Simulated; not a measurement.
# SrAl2S4 (Cccm): Al_i (6-fold void), q = 0, part 2 of 2

One charge state (0) of a self-interstitial in SrAl2S4 (Cccm), run in a cell of 56 host atoms with 1 Al put in.

Plane-wave PAW DFT, PBEsol; relaxation and single points of a defect supercell.

So far: The starting structure; Geometry, PBEsol.

**3. Single point**

Level of this step: plane-wave PAW DFT, PBEsol; single point of a neutral defect supercell on the structure relaxed with PBEsol.

The relaxed structure is kept and the sampling changed to a 2×2×2 shifted mesh. This run also reports how far each state near the gap is spread, and the spin density at the nuclei.

The sampling is now a 2×2×2 shifted mesh.

File q0_M1.point/input.yaml:

```yaml
crystal:
  checkpoint: "../q0_M1.relax.run"
  host: checkpoint
basis:
  ecutwfc: 420
  xc_grid: 2
hamiltonian:
  xc: pbesol
kpoints:
  mp_grid: { grid: [2, 2, 2], shift: [0.5, 0.5, 0.5] }
magnetization:
  spin_polarized: true
  initial_magnetization: 1
  spin_locking: { lock_magnetization: hard }
scf:
  occupations: { method: fermi_dirac, width: 0.01 }
  max_iter: 60
output:
  forces: true
  eigenvalues: true
  charged_corrections:
    epsilon: [5.15, 4.65, 4.64]
    static_epsilon: [9.32, 8.46, 7.92]
    defect_position: [0.356364, 0.370336, 0.129664]
  eigenstates: { localisation: true }
  populations: true
  efg: {}
checkpoint:
  read: "../q0_M1.relax.run"
  write: "../q0_M1.point.run"
  compress: false
  write_wavefunctions: false
  write_every: 100000
```

The run is started by

```
dft run input.yaml --threads 4 --pin off --max-ram 7536MiB --backend cpu --events-out ev --progress --plain --runs-dir out
```

Numbers of over 12 decimals in the logs are rounded to 6 here.

Output:

```text
[...]
crystal.checkpoint: the structure is that of <dir>, a `relax` run, at its step 6: its result, under pbesol at a charge of 0 e; 57 atoms read, 0 with a starting moment; crystal.structure_sha256 for this input is
Sr: output.efg is read without spin–orbit coupling, which moves field gradients at and beside such atoms by some per cent and up to a factor of two; PAW files take it under magnetization.noncollinear and magnetization.spin_orbit
[...]
Crystal: 57 atoms, lattice volume = 1277.713 Å³
Basis set: ecut = 420 eV, 24919 PW (Γ), exchange–correlation on 200×162×160 points (8 copies of the dense FFT grid, shifted against one another)
Bands: 219, of which v1, the nominal top of the filled ones, is band 162 counted from 1 (161 counted from 0)
Symmetry: 1 space group operations
[...]
k-points: 4 of 8 (time reversal used)
[...]
Starting moments: Σ|m| = 1 μB on 57 of 57 sites; this step starts from the density that it was given
[...]
iter 1 solved again at ethr=1.52e-6 eV; its pass at ethr=3.10e-3 eV (dr2=4.90e-3 eV) is discarded
[...]
SCF iter   7: F=-65251.500064 eV  HF=-65251.500064 eV  |F-HF|=7.76e-9  |Δ(HF+E_count)|=   1.07e-7  Δρ=2.53e-7 (↑2.53e-7 ↓2.33e-7)  dr2=6.98e-9  dr2_m=2.34e-11  M=1.000 μB ∫|m|=1.071 μB  ethr=1.90e-11  ⟨swp⟩=4.0  Hψ=4443  notcnv=0
SCF 1 converged in 7 iterations: F = -65251.500064 eV  dr2 = 6.98e-9
[...]
SCF converged after 7 iterations
Stability checked in part: among states of this total moment the steps that led to this state did not find it unstable. No probe was made; neither looks for a lower state of another moment (fixed_total_moment; see scf.lower_state_search)
Magnetization: 1.0000 μB (162.0000 up, 161.0000 down)
Absolute magnetization: 1.0768 μB (∫|ρ↑−ρ↓|, with the PAW one-centre terms)
[...]
Per-site moments (μB) at R_I (Å): [(0.00260233, 1.260894), (0.000943273, 1.263973), (0.00092798, 1.263077), [... 54 left out ...]
Free energy (F): -65251.500064 eV
[...]
Internal energy: -65251.500064 eV  (E = F + TS)
E sigma→0 (E₀):  -65251.500064 eV
Fermi energy:    8.098555 (↑ 8.185399, ↓ 7.008414) eV
[...]
--- Forces (eV/Å), atoms counted from 1 ---
  atom   1  Sr     0.00083832    -0.01304790    -0.00806477
  atom   2  Sr     0.00115757     0.00276633    -0.01389794
  [... 2 atoms left out ...]
  atom   5  Sr    -0.02454530    -0.00465761     0.00259933
  [... 2 atoms left out ...]
  atom   8  Sr     0.02512456     0.01299802     0.00985728
  [... 16 atoms left out ...]
  atom  25  S      0.02974034    -0.00122563     0.02389912
  [... 7 atoms left out ...]
  atom  33  S      0.01111302    -0.00731478    -0.03654297
  [... 3 atoms left out ...]
  atom  37  S     -0.01540010     0.02760417    -0.02930910
  [... 11 atoms left out ...]
  atom  49  S      0.01852066    -0.00973124    -0.01727770
  [... 1 atom left out ...]
  atom  51  S      0.01691228     0.02330701    -0.01234710
  [... 1 atom left out ...]
  atom  53  S     -0.02316025     0.01455531    -0.00501085
  atom  54  S     -0.03203474    -0.02217785     0.00032698
  [... 2 atoms left out ...]
  atom  57  Al    -0.00196600    -0.02057485     0.00637884
  max |Σ_I F_I| component: 5.77e-6 eV/Å
--- PAW observables at the nuclei: V_zz in 10²¹ V/m², potentials from the cell's mean, atoms counted from 1 ---
  [... 8 lines on atoms farther from the defect left out ...]
  atom   5  Sr V_zz =    -0.956506   η = 0.0357   by run symmetry: allowed
            electrostatic potential = -5506.856800 V   contact ρ = 400381.114781 e/Å³   contact ρ_s (e/Å³): all electrons +1.531484, valence +1.519865
  [... 4 lines on atoms farther from the defect left out ...]
  atom   8  Sr V_zz =    -0.956435   η = 0.0662   by run symmetry: allowed
[...]
atom  25  S  V_zz =    -4.402546   η = 0.8120   by run symmetry: allowed
[...]
atom  33  S  V_zz =    -4.431490   η = 0.8187   by run symmetry: allowed
[...]
atom  37  S  V_zz =    -4.449316   η = 0.8016   by run symmetry: allowed
[...]
atom  49  S  V_zz =    -4.421947   η = 0.7194   by run symmetry: allowed
[...]
atom  51  S  V_zz =    -4.425274   η = 0.7200   by run symmetry: allowed
[...]
atom  53  S  V_zz =    -4.391166   η = 0.7548   by run symmetry: allowed
[...]
atom  54  S  V_zz =    -4.385646   η = 0.7491   by run symmetry: allowed
[...]
atom  57  Al V_zz =    -7.232563   η = 0.0347   by run symmetry: allowed
[...]
--- Band table (eV; the first three rows and the last of 8) ---
[...]
[... further k-points left out ...]
--- Löwdin populations: 57 sites ---
  site symbol       q [e]    m [muB]
     0     Sr      8.3258     0.0024
     1     Sr      8.3197     0.0002
  [... 2 atoms left out ...]
     4     Sr      8.3232     0.0253
  [... 2 atoms left out ...]
     7     Sr      8.3231     0.0254
  [... 16 atoms left out ...]
    24      S      6.5152     0.0086
  [... 7 atoms left out ...]
    32      S      6.5153     0.0083
  [... 3 atoms left out ...]
    36      S      6.5141     0.0086
  [... 11 atoms left out ...]
    48      S      6.5067     0.0088
  [... 1 atom left out ...]
    50      S      6.5044     0.0090
  [... 1 atom left out ...]
    52      S      6.5052     0.0087
    53      S      6.5066     0.0085
  [... 2 atoms left out ...]
    56     Al      3.3142     0.5564
  spilling = 0.012947 (of n_electrons = 323.000000)
```

It took 3 min on 4 threads of Arm Neoverse V1, shared host; peak memory 5.4 GiB; 12 min of CPU time.

Reading the cycles: dr2 is the Hartree energy of the density residual (eV), the measure of convergence; HF is the Harris–Foulkes estimate of the energy, which meets the free energy F at convergence.

Under PBEsol at a 2×2×2 shifted mesh the largest force component on this structure is 0.04 eV/Å.

From eigenstates.tsv, first k-point; energies on the run's zero. The participation number counts the atoms that a state is spread over, of 57; bands count from 0.

```csv
spin,band,energy (eV),occupation,participation,largest share on,share
down,155,4.318,1.00,37.8,S46,0.04
down,156,4.386,1.00,33.7,S41,0.05
down,157,4.399,1.00,35.2,S43,0.05
down,158,4.418,1.00,33.5,S36,0.05
down,159,4.427,1.00,29.0,S30,0.05
down,160,5.620,1.00,5.0,Al57,0.43
down,161,8.350,0.00,13.1,Al57,0.22
down,162,8.552,0.00,41.4,Al57,0.06
down,163,8.588,0.00,40.5,Al57,0.07
down,164,8.659,0.00,35.0,Al57,0.11
down,165,8.728,0.00,42.1,Sr2,0.07
up,156,4.381,1.00,33.3,S41,0.05
up,157,4.395,1.00,35.2,S43,0.05
up,158,4.414,1.00,34.1,S36,0.05
up,159,4.422,1.00,29.2,S30,0.05
up,160,5.363,1.00,6.1,Al57,0.38
up,161,7.804,1.00,6.1,Al57,0.36
up,162,8.529,0.00,36.2,Al57,0.10
up,163,8.566,0.00,37.7,Al57,0.08
up,164,8.614,0.00,34.3,Al57,0.11
up,165,8.705,0.00,43.9,Sr2,0.06
up,166,8.731,0.00,48.6,Al11,0.04
```

Under PBEsol at the first k-point of a 2×2×2 shifted mesh, the highest filled state is spin up, spread over 6 of 57 atoms, and the lowest empty one, 0.55 eV above it, is spin down, spread over 13 of 57 atoms.

Löwdin populations of the atoms near the centre, and their excess over far atoms of the same element, which can also hold differences between inequivalent host sites (the log counts sites from 0):

```csv
atom,distance from the centre (Å),electrons,excess
Al57,0.28,3.314,0.857
S33,2.94,6.515,-0.050
S49,2.95,6.507,-0.058
S37,3.02,6.514,-0.051
S54,3.09,6.507,-0.058
Sr5,3.14,8.323,0.000
Sr8,3.15,8.323,0.000
S51,3.19,6.504,-0.061
```

The largest moments in the atoms' spheres: Al57 0.27, Sr8 0.07, Sr5 0.07, S32 0.00, S51 0.00, S37 0.00 μB.

Isotropic hyperfine couplings from the contact spin densities (Fermi contact term with core polarisation, no dipolar part), the largest:

```csv
atom,isotope,distance from the centre (Å),contact spin density (e/Å³),A (MHz)
Al57,27Al,0.28,-0.338,-58.3
Sr8,87Sr,3.15,1.54,-44.3
Sr5,87Sr,3.14,1.53,-44.1
S51,33S,3.19,0.266,13.5
S49,33S,2.95,0.256,13.0
S53,33S,3.32,0.243,12.3
S54,33S,3.09,0.238,12.1
S32,33S,3.41,0.229,11.7
S37,33S,3.02,0.226,11.5
S25,33S,3.34,0.224,11.4
```

**4. A variation**

The first relaxation is repeated from another random start, with a change in its input.

File q0_M1.try0/input.yaml:

```yaml
crystal:
  lattice:
    - [0.0, 10.36681709, 10.41477452]
    - [5.91708563, 0.0, 10.41477452]
    - [5.91708563, 10.36681709, 0.0]
  atoms:
    - { symbol: Sr, position: [0.375, 0.875, 0.125] }
    - { symbol: Sr, position: [0.375, 0.875, 0.625] }
    - { symbol: Sr, position: [0.875, 0.375, 0.125] }
    - { symbol: Sr, position: [0.875, 0.375, 0.625] }
    - { symbol: Sr, position: [0.125, 0.625, 0.375] }
    - { symbol: Sr, position: [0.125, 0.625, 0.875] }
    - { symbol: Sr, position: [0.625, 0.125, 0.375] }
    - { symbol: Sr, position: [0.625, 0.125, 0.875] }
    - { symbol: Al, position: [0.11860939, 0.88139061, 0.11981368] }
    - { symbol: Al, position: [0.11860939, 0.88139061, 0.61981368] }
    - { symbol: Al, position: [0.61860939, 0.38139061, 0.11981368] }
    - { symbol: Al, position: [0.61860939, 0.38139061, 0.61981368] }
    - { symbol: Al, position: [0.38139061, 0.61860939, 0.38018632] }
    - { symbol: Al, position: [0.38139061, 0.61860939, 0.88018632] }
    - { symbol: Al, position: [0.88139061, 0.11860939, 0.38018632] }
    - { symbol: Al, position: [0.88139061, 0.11860939, 0.88018632] }
    - { symbol: Al, position: [0.36981368, 0.13018632, 0.36860939] }
    - { symbol: Al, position: [0.36981368, 0.13018632, 0.86860939] }
    - { symbol: Al, position: [0.86981368, 0.63018632, 0.36860939] }
    - { symbol: Al, position: [0.86981368, 0.63018632, 0.86860939] }
    - { symbol: Al, position: [0.13018632, 0.36981368, 0.13139061] }
    - { symbol: Al, position: [0.13018632, 0.36981368, 0.63139061] }
    - { symbol: Al, position: [0.63018632, 0.86981368, 0.13139061] }
    - { symbol: Al, position: [0.63018632, 0.86981368, 0.63139061] }
    - { symbol: S, position: [0.32363615, 0.67636385, 0.09106717] }
    - { symbol: S, position: [0.32363615, 0.67636385, 0.59106717] }
    - { symbol: S, position: [0.82363615, 0.17636385, 0.09106717] }
    - { symbol: S, position: [0.82363615, 0.17636385, 0.59106717] }
    - { symbol: S, position: [0.17636385, 0.82363615, 0.40893283] }
    - { symbol: S, position: [0.17636385, 0.82363615, 0.90893283] }
    - { symbol: S, position: [0.67636385, 0.32363615, 0.40893283] }
    - { symbol: S, position: [0.67636385, 0.32363615, 0.90893283] }
    - { symbol: S, position: [0.34106717, 0.15893283, 0.07363615] }
    - { symbol: S, position: [0.34106717, 0.15893283, 0.57363615] }
    - { symbol: S, position: [0.84106717, 0.65893283, 0.07363615] }
    - { symbol: S, position: [0.84106717, 0.65893283, 0.57363615] }
    - { symbol: S, position: [0.15893283, 0.34106717, 0.42636385] }
    - { symbol: S, position: [0.15893283, 0.34106717, 0.92636385] }
    - { symbol: S, position: [0.65893283, 0.84106717, 0.42636385] }
    - { symbol: S, position: [0.65893283, 0.84106717, 0.92636385] }
    - { symbol: S, position: [0.41743096, 0.91743096, 0.33256904] }
    - { symbol: S, position: [0.41743096, 0.91743096, 0.83256904] }
    - { symbol: S, position: [0.91743096, 0.41743096, 0.33256904] }
    - { symbol: S, position: [0.91743096, 0.41743096, 0.83256904] }
    - { symbol: S, position: [0.08256904, 0.08256904, 0.16743096] }
    - { symbol: S, position: [0.08256904, 0.08256904, 0.66743096] }
    - { symbol: S, position: [0.58256904, 0.58256904, 0.16743096] }
    - { symbol: S, position: [0.58256904, 0.58256904, 0.66743096] }
    - { symbol: S, position: [0.08256904, 0.58256904, 0.16743096] }
    - { symbol: S, position: [0.08256904, 0.58256904, 0.66743096] }
    - { symbol: S, position: [0.58256904, 0.08256904, 0.16743096] }
    - { symbol: S, position: [0.58256904, 0.08256904, 0.66743096] }
    - { symbol: S, position: [0.41743096, 0.41743096, 0.33256904] }
    - { symbol: S, position: [0.41743096, 0.41743096, 0.83256904] }
    - { symbol: S, position: [0.91743096, 0.91743096, 0.33256904] }
    - { symbol: S, position: [0.91743096, 0.91743096, 0.83256904] }
  supercell: [1, 1, 1]
  defects:
    - { interstitial: { symbol: Al, position: [0.356364, 0.370336, 0.129664] } }
basis:
  ecutwfc: 420
  xc_grid: 2
hamiltonian:
  xc: pbesol
kpoints:
  mp_grid: { grid: [1, 1, 1], shift: [0.25, 0.25, 0.25] }
magnetization:
  spin_polarized: true
  initial_magnetization: 3
  spin_locking: { lock_magnetization: hard }
scf:
  occupations: { method: fixed }
  max_iter: 60
output:
  forces: true
  charged_corrections:
    epsilon: [5.15, 4.65, 4.64]
    static_epsilon: [9.32, 8.46, 7.92]
    defect_position: [0.356364, 0.370336, 0.129664]
relax:
  f_tol: 0.02
  max_steps: 40
  random_displacement: { amplitude: 0.05, seed: 1416 }
```

Output:

```text
[...]
Crystal: 57 atoms, lattice volume = 1277.713 Å³
Basis set: ecut = 420 eV, 24919 PW (Γ), exchange–correlation on 200×162×160 points (8 copies of the dense FFT grid, shifted against one another)
Bands: 220, of which v1, the nominal top of the filled ones, is band 162 counted from 1 (161 counted from 0)
Symmetry: 1 space group operations
k-points: 1
[...]
Starting moments: Σ|m| = 3 μB on 57 of 57 sites
[...]
SCF iter   1: F=—  HF=-65259.563202 eV  |F-HF|=—  |Δ(HF+E_count)|=         —  Δρ=1.92e-2 (↑1.92e-2 ↓1.91e-2)  dr2=3.29e1  dr2_m=1.74e-1  M=3.000 μB ∫|m|=3.004 μB  β_m=0.30  ethr=3.10e-3  ⟨swp⟩=8.0  Hψ=1592  notcnv=0  defer=108
[...]
SCF iter   9: F=-65247.870052 eV  HF=-65247.870052 eV  |F-HF|=9.10e-8  |Δ(HF+E_count)|=   3.30e-5  Δρ=4.03e-6 (↑4.03e-6 ↓3.98e-6)  dr2=1.36e-6  dr2_m=1.37e-8  M=3.000 μB ∫|m|=3.039 μB  ethr=3.10e-9  ⟨swp⟩=5.0  Hψ=1402  notcnv=0
SCF 1 converged in 9 iterations: F = -65247.870052 eV  dr2 = 1.36e-6
[...]
relax step   1: F+E_penalty+E_count = -65247.87005206 eV  Δ(F+E_penalty+E_count) = +0.000e0 eV  max|allowed force component| = 1.546e0 eV/Å  Δτ_max = 0.0000 Å  (9 SCF iters, dr2 threshold 1.00e-5 eV, accepted)
[...]
relax step   2: F+E_penalty+E_count = -65248.70470443 eV  Δ(F+E_penalty+E_count) = -8.347e-1 eV  max|allowed force component| = 6.124e-1 eV/Å  Δτ_max = 0.1990 Å  (6 SCF iters, dr2 threshold 1.00e-4 eV, accepted)
[...]
relax step   5: F+E_penalty+E_count = -65249.21393710 eV  Δ(F+E_penalty+E_count) = -1.040e-1 eV  max|allowed force component| = 3.376e-1 eV/Å  Δτ_max = 0.1955 Å  (5 SCF iters, dr2 threshold 6.98e-5 eV, accepted)
[...]
relax step  10: F+E_penalty+E_count = -65249.37952719 eV  Δ(F+E_penalty+E_count) = -6.888e-3 eV  max|allowed force component| = 5.052e-2 eV/Å  Δτ_max = 0.0255 Å  (5 SCF iters, dr2 threshold 3.36e-6 eV, accepted)
[...]
relax step  13: F+E_penalty+E_count = -65249.38324961 eV  Δ(F+E_penalty+E_count) = -1.827e-4 eV  max|allowed force component| = 9.274e-3 eV/Å  Δτ_max = 0.0154 Å  (6 SCF iters, accepted)
NSCF: frozen V_eff on 1 k-points
[...]
SCF converged after 6 iterations
[...]
Magnetization: 3.0000 μB (163.0000 up, 160.0000 down)
Absolute magnetization: 3.0448 μB (∫|ρ↑−ρ↓|, with the PAW one-centre terms)
[...]
Per-site moments (μB) at R_I (Å): [(0.012827, 1.215641), (0.00283066, 1.258581), (0.0035208, 1.260740), [... 54 left out ...]
Free energy (F): -65249.383250 eV
[...]
Internal energy: -65249.383250 eV  (E = F + TS)
E sigma→0 (E₀):  -65249.383250 eV
Fermi energy:    7.099868 (↑ 7.562148, ↓ 4.484315) eV
[...]
--- Forces (eV/Å), atoms counted from 1 ---
  atom   1  Sr    -0.00133908     0.00032585    -0.00141146
  atom   2  Sr    -0.00061813    -0.00055650    -0.00039247
  [... 2 atoms left out ...]
  atom   5  Sr     0.00328626    -0.00397632     0.00222232
  [... 2 atoms left out ...]
  atom   8  Sr     0.00372889    -0.00095040    -0.00030195
  [... 12 atoms left out ...]
  atom  21  Al     0.00015684    -0.00714158    -0.00391748
  [... 11 atoms left out ...]
  atom  33  S      0.00622928    -0.00504849     0.00175410
  [... 3 atoms left out ...]
  atom  37  S     -0.00428675     0.00391166     0.00345017
  [... 11 atoms left out ...]
  atom  49  S      0.00103176     0.00259628    -0.00266910
  [... 1 atom left out ...]
  atom  51  S     -0.00201678    -0.00180148     0.00070663
  [... 1 atom left out ...]
  atom  53  S      0.00205866     0.00150751    -0.00067534
  atom  54  S     -0.00289088    -0.00133137    -0.00350294
  [... 2 atoms left out ...]
  atom  57  Al    -0.00757042     0.00927398     0.00882173
  max |Σ_I F_I| component: 3.35e-5 eV/Å
--- Band table (eV) ---
[...]
--- Relaxed structure (13 steps of the walk, 12 accepted, 0 SCFs on fresh bases) ---
  F+E_penalty+E_count = -65249.38324961 eV   max|allowed force component| = 9.274e-3 eV/Å
  atoms:
    - { symbol: Sr, position: [0.388288, 0.861488, 0.111370] }
    - { symbol: Sr, position: [0.383105, 0.867865, 0.620713] }
    [... 2 atoms left out ...]
    - { symbol: Sr, position: [0.078910, 0.686812, 0.422756] }
    [... 2 atoms left out ...]
    - { symbol: Sr, position: [0.617070, 0.130653, 0.882286] }
    [... 12 atoms left out ...]
    - { symbol: Al, position: [0.137181, 0.361384, 0.134363] }
    [... 11 atoms left out ...]
    - { symbol: S, position: [0.352502, 0.135382, 0.066747] }
    [... 3 atoms left out ...]
    - { symbol: S, position: [0.170048, 0.326472, 0.420256] }
    [... 11 atoms left out ...]
    - { symbol: S, position: [0.070034, 0.608042, 0.154321] }
    [... 1 atom left out ...]
    - { symbol: S, position: [0.586790, 0.077400, 0.166482] }
    [... 1 atom left out ...]
    - { symbol: S, position: [0.413004, 0.423963, 0.331001] }
    - { symbol: S, position: [0.417053, 0.418115, 0.832602] }
    [... 2 atoms left out ...]
    - { symbol: Al, position: [0.248135, 0.421004, 0.198889] }
```

Run time: 4.9 min. Hardware: 4 threads; peak memory 2.9 GiB; 19 min of CPU time.

The change under test: higher spin. Keys that steer the run, such as step limits, occupations and the start, can differ too, as the input shows.

Relaxation path:

```csv
step,energy less that of the first step (eV),largest force component (eV/Å)
1,0.0000,1.5460
2,-0.8347,0.6124
3,-1.0801,0.3750
4,-1.2399,0.4315
5,-1.3439,0.3376
6,-1.4005,0.1719
7,-1.4642,0.1198
8,-1.4913,0.1192
9,-1.5026,0.0831
10,-1.5095,0.0505
11,-1.4924,0.2285
12,-1.5130,0.0231
13,-1.5132,0.0093
```

Relaxation step 11 was tried and not accepted.

The atoms that moved most (Å, from the sites as typed, ahead of the random displacement, the mean shift of all atoms taken out):

```csv
atom,dx,dy,dz,length
Al57,0.713,-0.402,-0.608,1.020
Sr5,0.652,0.019,0.155,0.671
S49,0.077,-0.264,0.126,0.302
S33,-0.176,0.049,-0.135,0.227
S29,0.040,0.044,0.195,0.204
Sr1,-0.157,-0.001,-0.011,0.157
Al17,-0.085,0.110,-0.054,0.149
S37,-0.119,0.054,-0.045,0.138
```

With the change (higher spin) the relaxation ends 2.117 eV above the first.

From the caveats of place-levels on the PBEsol run of this state at a 2×2×2 shifted mesh, each cut to its opening words:

- charge 0 (1 μB): its displacements don't fall off away from the defect: farther atoms stand 0.03 Å off the host's places

The relaxation ends 27 meV an atom lower than the displaced start, with a largest force component of 0.0093 eV/Å.

**5. Summary of results**

| Property | Result |
| --- | --- |
| charge | 0 |
| total moment | 1.00 μB, locked in the input |
| energy gained in the first finished relaxation of this state as set up | 0.76 eV, from the start as set up |
| largest displacement from the places given at the start | 0.28 Å |
| neighbours of Al57 | S 3.12, S 3.12, S 3.13, Sr 3.13, Sr 3.13, S 3.14, S 3.17, S 3.17, S 3.17, S 3.18 Å |
| highest filled state at the first k-point | spin up, spread over 6 of 57 atoms |
| lowest empty state at the first k-point | 0.55 eV above it, spin down, spread over 13 of 57 atoms |
| largest contact hyperfine coupling | -58 MHz (27Al, Al57) |

In words: At charge 0 the cell relaxes by 0.76 eV from its start (a figure that depends in part on that start) in its first finished relaxation; after the last one (PBEsol) atoms stand up to 0.28 Å from the places given at the start; at the first k-point the highest filled state is spread over 6 of 57 atoms and the lowest empty one lies 0.55 eV above it. place-levels (PBEsol) holds charge 0 at 1 μB, and puts (+1/0) at 3.00 eV above the valence top, with a gap of 3.80 eV. The energy fell by 0.760 eV from the randomly displaced start; against the sites as typed, Al57 ends farthest off, by 0.28 Å, once the mean shift is taken out. With the change (higher spin) the relaxation ends 2.117 eV above the first. What this leaves open: PBEsol makes the gap too small and tends to spread out bound carriers.

[Logs are printed without paths, hosts, clocks, repeated set-up lines and the standing remarks that a program may print on its own settings, such as how far it seeks lower states.]

[Hosts, paths, dates, database ids (printed as entryN), source tags and the programs' standing remarks are cut or masked in the printed files.]

[A defect's name tells the site on which it was built; relaxed atoms can leave that site.]

[For some hosts the program warned that the k-mesh of the response run may be too coarse for force constants and the static dielectric constant; such warnings are not shown here.]
